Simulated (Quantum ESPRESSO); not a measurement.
## Magnetic state of EuSnP from several starts

A self-consistent run ends on one state, which hangs on the start. Several orders of EuSnP are started in Quantum ESPRESSO and their energies compared.

Method: PBE with U = 6 eV on Eu f (atomic projectors); plane waves with SSSP 1.3 efficiency PBE potentials, no spin-orbit coupling, in Quantum ESPRESSO 7.5.

Most raw output is cut from this account.

### 1. The structure

The structure is tetragonal, space group P4/nmm (No. 129). The conventional cell has a = 4.278 Å, b = 4.278 Å, c = 8.762 Å, α = 90.00°, β = 90.00°, γ = 90.00°. Eu has 5 P at 2.96 to 3.03 Å nearest. Nearest to Sn lie 1 P at 2.45 Å. Nearest to P lie 1 Sn at 2.45 Å and 5 Eu at 2.96 to 3.03 Å. Farther neighbours are not listed.

The cell comes from the Crystallography Open Database.

### 2. Start 1: ferro ++

The signs are those of the starting moments on the seeded atoms, the atoms that are given a moment.

pw.in reads:

```
&CONTROL
  calculation = 'scf'
  prefix = 'pwscf'
  outdir = './tmp'
  pseudo_dir = './pseudo'
  disk_io = 'nowf'
/
&SYSTEM
  ibrav = 0
  celldm(1) = 8
  nat = 6
  ntyp = 3
  ecutwfc = 60
  ecutrho = 480
  nbnd = 54
  occupations = 'smearing'
  smearing = 'fd'
  degauss = 0.00367493
  nspin = 2
  starting_magnetization(1) = 0.4118
  starting_magnetization(2) = 0
  starting_magnetization(3) = 0
/
&ELECTRONS
  conv_thr = 1.2d-08
  electron_maxstep = 150
  mixing_beta = 0.3
/
ATOMIC_SPECIES
Eu    151.9640 Eu.paw.z_17.atompaw.wentzcovitch.v1.2.upf
Sn    118.7100 Sn_pbe_v1.uspp.F.UPF
P      30.9738 P.pbe-n-rrkjus_psl.1.0.0.UPF
CELL_PARAMETERS alat
   1.0106019098733    0.0000000000000    0.0000000000000
   0.0000000000000    1.0106019098733    0.0000000000000
   0.0000000000000    0.0000000000000    2.0697225379964
ATOMIC_POSITIONS crystal
Eu      0.5000000000    0.0000000000    0.8306600000
Eu      0.0000000000    0.5000000000    0.1693400000
Sn      0.5000000000    0.0000000000    0.4480800000
Sn      0.0000000000    0.5000000000    0.5519200000
P       0.5000000000    0.0000000000    0.1681000000
P       0.0000000000    0.5000000000    0.8319000000
K_POINTS automatic
8 8 4 0 0 0
HUBBARD {atomic}
U Eu-4f 6.0000
```

Launch:

```sh
$ OMP_NUM_THREADS=1 mpirun -n 4 pw.x -nk 4 -in pw.in > pw.out
```

Wall time 8.3 min (4 MPI ranks of Arm Neoverse V1, shared host); peak memory 3.1 GiB.

Spin moment in the atom's sphere by atom:

| atom | spin moment in the atom's sphere (μB) |
| --- | --- |
| Eu1 | 6.81 |
| Eu2 | 6.81 |
| Sn3 | 0.00 |
| Sn4 | 0.00 |
| P5 | -0.07 |
| P6 | -0.07 |

Numbers from this step:

```yaml
smearing_term_ts: 0.01397 eV
magnetization: 13.85 μB
absolute_magnetization: 14.28 μB
final_state: ferromagnetic
```

### 3. Start 2: antiferro +−

pw.in, as its differences from that of step 2:

```diff
@@ -11,6 +11,6 @@
   nat = 6
-  ntyp = 3
+  ntyp = 4
   ecutwfc = 60
   ecutrho = 480
-  nbnd = 54
+  nbnd = 47
   occupations = 'smearing'
@@ -20,4 +20,5 @@
   starting_magnetization(1) = 0.4118
-  starting_magnetization(2) = 0
+  starting_magnetization(2) = -0.4118
   starting_magnetization(3) = 0
+  starting_magnetization(4) = 0
 /
@@ -29,3 +30,4 @@
 ATOMIC_SPECIES
-Eu    151.9640 Eu.paw.z_17.atompaw.wentzcovitch.v1.2.upf
+Eu1   151.9640 Eu.paw.z_17.atompaw.wentzcovitch.v1.2.upf
+Eu2   151.9640 Eu.paw.z_17.atompaw.wentzcovitch.v1.2.upf
 Sn    118.7100 Sn_pbe_v1.uspp.F.UPF
@@ -37,4 +39,4 @@
 ATOMIC_POSITIONS crystal
-Eu      0.5000000000    0.0000000000    0.8306600000
-Eu      0.0000000000    0.5000000000    0.1693400000
+Eu1     0.5000000000    0.0000000000    0.8306600000
+Eu2     0.0000000000    0.5000000000    0.1693400000
 Sn      0.5000000000    0.0000000000    0.4480800000
@@ -46,2 +48,3 @@
 HUBBARD {atomic}
-U Eu-4f 6.0000
+U Eu1-4f 6.0000
+U Eu2-4f 6.0000
```

Elapsed: 9.4 min, on 4 MPI ranks; peak memory 3.1 GiB; 37 min of CPU time.

Spin moment in the atom's sphere by atom:

| atom | spin moment in the atom's sphere (μB) |
| --- | --- |
| Eu1 | 6.81 |
| Eu2 | -6.81 |
| Sn3 | -0.01 |
| Sn4 | 0.01 |
| P5 | 0.05 |
| P6 | -0.05 |

Read from the output:

```yaml
smearing_term_ts: 0.01456 eV
magnetization: 0 μB
absolute_magnetization: 14.16 μB
final_state: antiferromagnetic
```

### 4. Start 3: no spin polarisation

pw.in reads:

```
&CONTROL
  calculation = 'scf'
  prefix = 'pwscf'
  outdir = './tmp'
  pseudo_dir = './pseudo'
  disk_io = 'nowf'
/
&SYSTEM
  ibrav = 0
  celldm(1) = 8
  nat = 6
  ntyp = 3
  ecutwfc = 60
  ecutrho = 480
  nbnd = 47
  occupations = 'smearing'
  smearing = 'fd'
  degauss = 0.00367493
/
&ELECTRONS
  conv_thr = 1.2d-08
  electron_maxstep = 150
  mixing_beta = 0.3
/
ATOMIC_SPECIES
Eu    151.9640 Eu.paw.z_17.atompaw.wentzcovitch.v1.2.upf
Sn    118.7100 Sn_pbe_v1.uspp.F.UPF
P      30.9738 P.pbe-n-rrkjus_psl.1.0.0.UPF
CELL_PARAMETERS alat
   1.0106019098733    0.0000000000000    0.0000000000000
   0.0000000000000    1.0106019098733    0.0000000000000
   0.0000000000000    0.0000000000000    2.0697225379964
ATOMIC_POSITIONS crystal
Eu      0.5000000000    0.0000000000    0.8306600000
Eu      0.0000000000    0.5000000000    0.1693400000
Sn      0.5000000000    0.0000000000    0.4480800000
Sn      0.0000000000    0.5000000000    0.5519200000
P       0.5000000000    0.0000000000    0.1681000000
P       0.0000000000    0.5000000000    0.8319000000
K_POINTS automatic
8 8 4 0 0 0
HUBBARD {atomic}
U Eu-4f 6.0000
```

Elapsed: 7.8 min, on 4 MPI ranks; peak memory 2.6 GiB.

Read from the output:

```
smearing term TS : 0.3519 eV
final state      : non-magnetic (no spin polarisation)
```

### 5. The states side by side

An order is kept where moments of 0.15 μB or more survive with the typed signs; meshes match where a doubled cell samples the same k points as the first cell.

Orders:

| start | final state | typed order kept | energy over the lowest (meV a seeded atom) | largest site moment (μB) | net moment (μB a cell of the first run) | mesh matched | CPU time (s) |
| --- | --- | --- | --- | --- | --- | --- | --- |
| ferro ++ | ferromagnetic | yes | 0 | 6.811 | 13.84 | yes | 1988 |
| antiferro +- | antiferromagnetic | yes | 5.468 | 6.809 | 0 | yes | 2249 |
| no spin polarisation | non-magnetic | - | 11185 | 0 | 0 | yes | 1860 |

### 6. Occupations of the corrected shells in the lowest state

Occupations of the Hubbard shells:

| block | type | shell | spin | electrons | occupation numbers |
| --- | --- | --- | --- | --- | --- |
| 1 | Eu | 4f | up | 6.896 | 0.974 0.974 0.985 0.990 0.990 0.990 0.993 |
| 1 | Eu | 4f | down | 0.0126 | 0.000 0.001 0.001 0.001 0.002 0.003 0.003 |
| 2 | Eu | 4f | up | 6.896 | 0.974 0.974 0.985 0.990 0.990 0.990 0.993 |
| 2 | Eu | 4f | down | 0.0126 | 0.000 0.001 0.001 0.001 0.002 0.003 0.003 |

### 7. Outcome

```yaml
lowest_state_found: ferromagnetic (from ferro ++)
largest_site_moment: 6.81 μB
next_state_with_moments: antiferromagnetic, 5.47 meV a seeded atom higher
state_without_moments_under_the_same_u: 11185 meV a seeded atom higher
```

**Reading.** Under a U the spinless run pays the Hubbard penalty of a partly filled shell, so its energy overstates what forming the moments gains. This is the lowest of 3 collinear or spinless starts, no proof of the ground state. The 4f shell is half filled, so the spin-only picture is fair. In another run degenerate orbitals of a corrected shell are partly filled, so under the U its energy may be too high.

[Logs and program files are shortened in this print: banners, set-up blocks, solver, clock and traceback lines can be left out without a mark of their own.]

[Logs are printed without paths, hosts, clocks, repeated set-up lines and the standing remarks that a program may print on its own settings, such as how far it seeks lower states.]

[Hosts, paths, dates, database ids (printed as entryN), source tags and the programs' standing remarks are cut or masked in the printed files.]

[Where a cell is said to come from a database of computed structures, the database is the Materials Project.]
